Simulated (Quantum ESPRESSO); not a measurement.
# CdS (Hawleyite): converging a phonon run, part 3 of 4

Wanted: convergence of the phonon frequencies of CdS (Hawleyite).

Quantum ESPRESSO 7.5; DFT LDA, scalar-relativistic, plane waves, PseudoDojo norm-conserving pseudopotentials.

So far. Step 6 (Zone-centre analysis): The rule moves no optical mode by more than 0.1 cm⁻¹. Step 7 (Modes along a direction of q (1 0 0)): The field moves one mode, from 244 to 292 cm⁻¹; the others stay. The relaxed cell has a = 5.760 Å (conventional setting).

## Step 11: Linear response at Γ, k mesh 6×6×6

It starts from a fresh copy of the ground state of step 10.

File ph.in:

```
phonons
&inputph
   prefix = 'x'
   outdir = './tmp'
   fildyn = 's.dyn'
   tr2_ph = 1.0d-18
   epsil = .true.
/
0.000000000000 0.000000000000 0.000000000000
```

Run with:

```
$ OMP_NUM_THREADS=1 mpirun -n 8 ph.x -nk 8 -in ph.in > ph.out
```

Output:

```text
[banners, grids, parts of the stress and lines that vanish by symmetry left out]
[banner, memory and clock lines left out]
Program PHONON v.7.5

[...]
Exchange-correlation= PW
                           (   1   4   0   0   0   0   0)
[...]
kinetic-energy cut-off    =     112.0000  Ry
     charge density cut-off    =     448.0000  Ry
     convergence threshold     =      1.0E-18
[...]
Exchange-correlation= PW
                           (   1   4   0   0   0   0   0)
[...]
q = (   0.0000000   0.0000000   0.0000000 )
     25 Sym.Ops. (with q -> -q+G )
     G cutoff = 1344.3348  (  51493 G-vectors)     FFT grid: ( 54, 54, 54)
     number of k points=    16
[...]
Mode symmetry, T_d (-43m)  point group:
[...]
Dielectric constant
[...]
End of electric fields calculation
          Dielectric constant in cartesian axis
          (       9.272761457      -0.000000000       0.000000000 )
[...]
Ey  (       -0.00000        2.20990        0.00000 )
      Ez  (       -0.00000        0.00000        2.20990 )
           atom    2  S     Mean Z*:       -2.32588
      Ex  (       -2.32588       -0.00000        0.00000 )
      Ey  (       -0.00000       -2.32588        0.00000 )
      Ez  (       -0.00000        0.00000       -2.32588 )
          Effective charges Sum: Mean:       -0.11598
[...]
Effective charges (d Force / dE) in cartesian axis with asr applied:
           atom    1  Cd    Mean Z*:        2.26789
[...]
atom    2  S     Mean Z*:       -2.26789
[...]
q = (    0.000000000   0.000000000   0.000000000 )
[...]
freq (    1) =      -0.014019 [THz] =      -0.467627 [cm-1]
     freq (    2) =      -0.014019 [THz] =      -0.467627 [cm-1]
     freq (    3) =      -0.014019 [THz] =      -0.467627 [cm-1]
     freq (    4) =       7.310010 [THz] =     243.835676 [cm-1]
     freq (    5) =       7.310010 [THz] =     243.835676 [cm-1]
     freq (    6) =       7.310010 [THz] =     243.835676 [cm-1]
[...]
Mode symmetry, T_d (-43m)  point group:
     freq (   1-   3) =         -0.5  [cm-1]   --> T_2  G_15 P_4   I+R
     freq (   4-   6) =        243.8  [cm-1]   --> T_2  G_15 P_4   I+R
```

Wall time 2.3 min (8 MPI ranks of Arm Neoverse V2, shared host).

## Step 12: Linear response at Γ, k mesh 8×8×8

It starts from a fresh copy of the ground state of step 4.

ph.in is that of step 11.

Output:

```text
[banners, grids, parts of the stress and lines that vanish by symmetry left out]
[banner, memory and clock lines left out]
Program PHONON v.7.5

[...]
Exchange-correlation= PW
                           (   1   4   0   0   0   0   0)
[...]
kinetic-energy cut-off    =     112.0000  Ry
     charge density cut-off    =     448.0000  Ry
     convergence threshold     =      1.0E-18
[...]
Exchange-correlation= PW
                           (   1   4   0   0   0   0   0)
[...]
q = (   0.0000000   0.0000000   0.0000000 )
     25 Sym.Ops. (with q -> -q+G )
     G cutoff = 1344.3348  (  51493 G-vectors)     FFT grid: ( 54, 54, 54)
     number of k points=    29
[...]
Mode symmetry, T_d (-43m)  point group:
[...]
Dielectric constant
[...]
End of electric fields calculation
          Dielectric constant in cartesian axis
          (       7.557422260       0.000000000       0.000000000 )
[...]
Ey  (       -0.00000        2.15980        0.00000 )
      Ez  (       -0.00000        0.00000        2.15980 )
           atom    2  S     Mean Z*:       -2.18879
      Ex  (       -2.18879        0.00000       -0.00000 )
      Ey  (        0.00000       -2.18879       -0.00000 )
      Ez  (       -0.00000       -0.00000       -2.18879 )
          Effective charges Sum: Mean:       -0.02898
[...]
Effective charges (d Force / dE) in cartesian axis with asr applied:
           atom    1  Cd    Mean Z*:        2.17429
[...]
atom    2  S     Mean Z*:       -2.17429
[...]
q = (    0.000000000   0.000000000   0.000000000 )
[...]
freq (    1) =       0.025169 [THz] =       0.839542 [cm-1]
     freq (    2) =       0.025169 [THz] =       0.839542 [cm-1]
     freq (    3) =       0.025169 [THz] =       0.839542 [cm-1]
     freq (    4) =       7.311949 [THz] =     243.900371 [cm-1]
     freq (    5) =       7.311949 [THz] =     243.900371 [cm-1]
     freq (    6) =       7.311949 [THz] =     243.900371 [cm-1]
[...]
Mode symmetry, T_d (-43m)  point group:
     freq (   1-   3) =          0.8  [cm-1]   --> T_2  G_15 P_4   I+R
     freq (   4-   6) =        243.9  [cm-1]   --> T_2  G_15 P_4   I+R
```

It took 4.4 min on 8 MPI ranks.

The highest optical mode without the LO-TO term lies at 243.9 cm⁻¹, +0.1 from the run before.

## Step 13: Self-consistent run for the response, k mesh 10×10×10

File scf.in:

```
&control
   calculation = 'scf'
   prefix = 'x'
   outdir = './tmp'
   pseudo_dir = './pseudo'
   tprnfor = .true.
   tstress = .true.
/
&system
   ibrav = 2
   celldm(1) = 10.88415168
   nat = 2
   ntyp = 2
   ecutwfc = 112.0
   occupations = 'fixed'
   nbnd = 15
/
&electrons
   conv_thr = 1.0d-12
   mixing_beta = 0.7
   electron_maxstep = 100
/
ATOMIC_SPECIES
 Cd    112.4140  Cd.upf
 S      32.0600  S.upf
ATOMIC_POSITIONS crystal
 Cd     0.000000000   0.000000000   0.000000000
 S      0.250000000   0.250000000   0.250000000
K_POINTS automatic
 10 10 10 0 0 0
```

Run with:

```
$ OMP_NUM_THREADS=1 mpirun -n 8 pw.x -nk 8 -in scf.in > scf.out
```

Output:

```text
[banners, grids, parts of the stress and lines that vanish by symmetry left out]
[banner, memory and clock lines left out]
Program PWSCF v.7.5

[...]
kinetic-energy cutoff     =     112.0000  Ry
     charge density cutoff     =     448.0000  Ry
     scf convergence threshold =      1.0E-12
[...]
Exchange-correlation= SLA  PW   NOGX NOGC
                           (   1   4   0   0   0   0   0)
[...]
24 Sym. Ops. (no inversion) found
[...]
number of k points=    47
[...]
End of self-consistent calculation
[...]
highest occupied, lowest unoccupied level (ev):     7.2574    8.1996
!    total energy              =    -372.77776638 Ry
[...]
convergence has been achieved in  11 iterations
[...]
atom    1 type  1   force =     0.00000000    0.00000000    0.00000000
     atom    2 type  2   force =    -0.00000000    0.00000000   -0.00000000
     Total force =     0.000000     Total SCF correction =     0.000000
[...]
total   stress  (Ry/bohr**3)                   (kbar)     P=        0.02
[...]
XML data file, charge density, pseudopotentials, collected wavefunctions
```

The job ended after 14 s (8 MPI ranks; 1.8 min of CPU time).

## Step 14: Linear response at Γ, k mesh 10×10×10

It starts from a fresh copy of the ground state of step 13.

ph.in is that of step 12.

Run with:

```
$ OMP_NUM_THREADS=1 mpirun -n 8 ph.x -nk 8 -in ph.in > ph.out
```

Output:

```text
[banners, grids, parts of the stress and lines that vanish by symmetry left out]
[banner, memory and clock lines left out]
Program PHONON v.7.5

[...]
Exchange-correlation= PW
                           (   1   4   0   0   0   0   0)
[...]
kinetic-energy cut-off    =     112.0000  Ry
     charge density cut-off    =     448.0000  Ry
     convergence threshold     =      1.0E-18
[...]
Exchange-correlation= PW
                           (   1   4   0   0   0   0   0)
[...]
q = (   0.0000000   0.0000000   0.0000000 )
     25 Sym.Ops. (with q -> -q+G )
     G cutoff = 1344.3348  (  51493 G-vectors)     FFT grid: ( 54, 54, 54)
     number of k points=    47
[...]
Mode symmetry, T_d (-43m)  point group:
[...]
Dielectric constant
[...]
End of electric fields calculation
          Dielectric constant in cartesian axis
          (       7.019026805       0.000000000      -0.000000000 )
[...]
Ey  (       -0.00000        2.14500        0.00000 )
      Ez  (       -0.00000        0.00000        2.14500 )
           atom    2  S     Mean Z*:       -2.15449
      Ex  (       -2.15449       -0.00000        0.00000 )
      Ey  (        0.00000       -2.15449        0.00000 )
      Ez  (       -0.00000        0.00000       -2.15449 )
          Effective charges Sum: Mean:       -0.00949
[...]
Effective charges (d Force / dE) in cartesian axis with asr applied:
           atom    1  Cd    Mean Z*:        2.14974
[...]
atom    2  S     Mean Z*:       -2.14974
[...]
q = (    0.000000000   0.000000000   0.000000000 )
[...]
freq (    1) =       0.028661 [THz] =       0.956039 [cm-1]
     freq (    2) =       0.028661 [THz] =       0.956039 [cm-1]
     freq (    3) =       0.028661 [THz] =       0.956039 [cm-1]
     freq (    4) =       7.312726 [THz] =     243.926276 [cm-1]
     freq (    5) =       7.312726 [THz] =     243.926276 [cm-1]
     freq (    6) =       7.312726 [THz] =     243.926276 [cm-1]
[...]
Mode symmetry, T_d (-43m)  point group:
     freq (   1-   3) =          1.0  [cm-1]   --> T_2  G_15 P_4   I+R
     freq (   4-   6) =        243.9  [cm-1]   --> T_2  G_15 P_4   I+R
```

Elapsed: 6.5 min, on 8 MPI ranks.

The highest optical mode without the LO-TO term lies at 243.9 cm⁻¹, +0.0 from the run before.

## Step 15: Ground state, k mesh 12×12×12

scf.in: that of step 13 with these lines changed.

```diff
@@ -29,2 +29,2 @@
 K_POINTS automatic
- 10 10 10 0 0 0
+ 12 12 12 0 0 0
```

Run with:

```
$ OMP_NUM_THREADS=1 mpirun -n 8 pw.x -nk 8 -in scf.in > scf.out
```

Output:

```text
[banners, grids, parts of the stress and lines that vanish by symmetry left out]
[banner, memory and clock lines left out]
Program PWSCF v.7.5

[...]
kinetic-energy cutoff     =     112.0000  Ry
     charge density cutoff     =     448.0000  Ry
     scf convergence threshold =      1.0E-12
[...]
Exchange-correlation= SLA  PW   NOGX NOGC
                           (   1   4   0   0   0   0   0)
[...]
24 Sym. Ops. (no inversion) found
[...]
number of k points=    72
[...]
End of self-consistent calculation
[...]
highest occupied, lowest unoccupied level (ev):     7.2573    8.1996
!    total energy              =    -372.77777177 Ry
[...]
convergence has been achieved in  11 iterations
[...]
atom    1 type  1   force =     0.00000000    0.00000000    0.00000000
     atom    2 type  2   force =     0.00000000    0.00000000   -0.00000000
     Total force =     0.000000     Total SCF correction =     0.000000
[...]
total   stress  (Ry/bohr**3)                   (kbar)     P=        0.02
[...]
XML data file, charge density, pseudopotentials, collected wavefunctions
```

Wall time 20 s (8 MPI ranks).

## Step 16: Zone-centre response, k mesh 12×12×12

It starts from a fresh copy of the ground state of step 15.

ph.in is that of step 14.

Run with:

```
$ OMP_NUM_THREADS=1 mpirun -n 8 ph.x -nk 8 -in ph.in > ph.out
```

Output:

```text
[banners, grids, parts of the stress and lines that vanish by symmetry left out]
[banner, memory and clock lines left out]
Program PHONON v.7.5

[...]
Exchange-correlation= PW
                           (   1   4   0   0   0   0   0)
[...]
kinetic-energy cut-off    =     112.0000  Ry
     charge density cut-off    =     448.0000  Ry
     convergence threshold     =      1.0E-18
[...]
Exchange-correlation= PW
                           (   1   4   0   0   0   0   0)
[...]
q = (   0.0000000   0.0000000   0.0000000 )
     25 Sym.Ops. (with q -> -q+G )
     G cutoff = 1344.3348  (  51493 G-vectors)     FFT grid: ( 54, 54, 54)
     number of k points=    72
[...]
Mode symmetry, T_d (-43m)  point group:
[...]
Dielectric constant
[...]
End of electric fields calculation
          Dielectric constant in cartesian axis
          (       6.813175667       0.000000000       0.000000000 )
[...]
Ey  (       -0.00000        2.13977        0.00000 )
      Ez  (        0.00000       -0.00000        2.13977 )
           atom    2  S     Mean Z*:       -2.14352
      Ex  (       -2.14352        0.00000        0.00000 )
      Ey  (        0.00000       -2.14352       -0.00000 )
      Ez  (        0.00000       -0.00000       -2.14352 )
          Effective charges Sum: Mean:       -0.00375
[...]
Effective charges (d Force / dE) in cartesian axis with asr applied:
           atom    1  Cd    Mean Z*:        2.14165
[...]
atom    2  S     Mean Z*:       -2.14165
[...]
q = (    0.000000000   0.000000000   0.000000000 )
[...]
freq (    1) =       0.023561 [THz] =       0.785916 [cm-1]
     freq (    2) =       0.023561 [THz] =       0.785916 [cm-1]
     freq (    3) =       0.023561 [THz] =       0.785916 [cm-1]
     freq (    4) =       7.313010 [THz] =     243.935752 [cm-1]
     freq (    5) =       7.313010 [THz] =     243.935752 [cm-1]
     freq (    6) =       7.313010 [THz] =     243.935752 [cm-1]
[...]
Mode symmetry, T_d (-43m)  point group:
     freq (   1-   3) =          0.8  [cm-1]   --> T_2  G_15 P_4   I+R
     freq (   4-   6) =        243.9  [cm-1]   --> T_2  G_15 P_4   I+R
```

Elapsed: 9.9 min, on 8 MPI ranks.

The highest optical mode without the LO-TO term lies at 243.9 cm⁻¹, +0.0 from the run before.

## Step 17: Ground state, k mesh 14×14×14

scf.in: that of step 15 with these lines changed.

```diff
@@ -29,2 +29,2 @@
 K_POINTS automatic
- 12 12 12 0 0 0
+ 14 14 14 0 0 0
```

Run with:

```
$ OMP_NUM_THREADS=1 mpirun -n 8 pw.x -nk 8 -in scf.in > scf.out
```

Output:

```text
[banners, grids, parts of the stress and lines that vanish by symmetry left out]
[banner, memory and clock lines left out]
Program PWSCF v.7.5

[...]
kinetic-energy cutoff     =     112.0000  Ry
     charge density cutoff     =     448.0000  Ry
     scf convergence threshold =      1.0E-12
[...]
Exchange-correlation= SLA  PW   NOGX NOGC
                           (   1   4   0   0   0   0   0)
[...]
24 Sym. Ops. (no inversion) found
[...]
number of k points=   104
[...]
End of self-consistent calculation
[...]
highest occupied, lowest unoccupied level (ev):     7.2572    8.1996
!    total energy              =    -372.77777311 Ry
[...]
convergence has been achieved in  11 iterations
[...]
atom    1 type  1   force =    -0.00000000   -0.00000000    0.00000000
     atom    2 type  2   force =     0.00000000    0.00000000    0.00000000
     Total force =     0.000000     Total SCF correction =     0.000000
[...]
total   stress  (Ry/bohr**3)                   (kbar)     P=        0.02
[...]
XML data file, charge density, pseudopotentials, collected wavefunctions
```

Wall time 29 s (8 MPI ranks).

## Step 18: Zone-centre response, k mesh 14×14×14

It starts from a fresh copy of the ground state of step 17.

ph.in is that of step 16.

Run with:

```
$ OMP_NUM_THREADS=1 mpirun -n 8 ph.x -nk 8 -in ph.in > ph.out
```

Output:

```text
[banners, grids, parts of the stress and lines that vanish by symmetry left out]
[banner, memory and clock lines left out]
Program PHONON v.7.5

[...]
Exchange-correlation= PW
                           (   1   4   0   0   0   0   0)
[...]
kinetic-energy cut-off    =     112.0000  Ry
     charge density cut-off    =     448.0000  Ry
     convergence threshold     =      1.0E-18
[...]
Exchange-correlation= PW
                           (   1   4   0   0   0   0   0)
[...]
q = (   0.0000000   0.0000000   0.0000000 )
     25 Sym.Ops. (with q -> -q+G )
     G cutoff = 1344.3348  (  51493 G-vectors)     FFT grid: ( 54, 54, 54)
     number of k points=   104
[...]
Mode symmetry, T_d (-43m)  point group:
[...]
Dielectric constant
[...]
End of electric fields calculation
          Dielectric constant in cartesian axis
          (       6.723949389      -0.000000000      -0.000000000 )
          (      -0.000000000       6.723949389      -0.000000000 )
          (      -0.000000000       0.000000000       6.723949389 )
          Effective charges (d Force / dE) in cartesian axis without acoustic sum rule applied (asr)
           atom    1  Cd    Mean Z*:        2.13769
      Ex  (        2.13769        0.00000       -0.00000 )
      Ey  (        0.00000        2.13769        0.00000 )
      Ez  (       -0.00000        0.00000        2.13769 )
           atom    2  S     Mean Z*:       -2.13937
      Ex  (       -2.13937        0.00000        0.00000 )
      Ey  (        0.00000       -2.13937        0.00000 )
      Ez  (        0.00000        0.00000       -2.13937 )
          Effective charges Sum: Mean:       -0.00168
[...]
Effective charges (d Force / dE) in cartesian axis with asr applied:
           atom    1  Cd    Mean Z*:        2.13853
[...]
atom    2  S     Mean Z*:       -2.13853
[...]
Representation #   1 modes #   1   2   3
[...]
End of self-consistent calculation
     Convergence has been achieved
     Representation #   2 modes #   4   5   6
[...]
iter #   2   av.it.:  19.4
      thresh= 1.957E-04 alpha_mix =  0.700 |ddv_scf|^2 =  5.789E-07
```

Run time: 11 min. Hardware: 8 MPI ranks.

The run was cut off at its time limit.

(Continued in part 4 of 4.)

[Host names and launcher messages were left out of these logs when they were recorded.]

[Logs are printed without paths, hosts, clocks, repeated set-up lines and the standing remarks that a program may print on its own settings, such as how far it seeks lower states.]

[Hosts, paths, dates, database ids (printed as entryN), source tags and the programs' standing remarks are cut or masked in the printed files.]
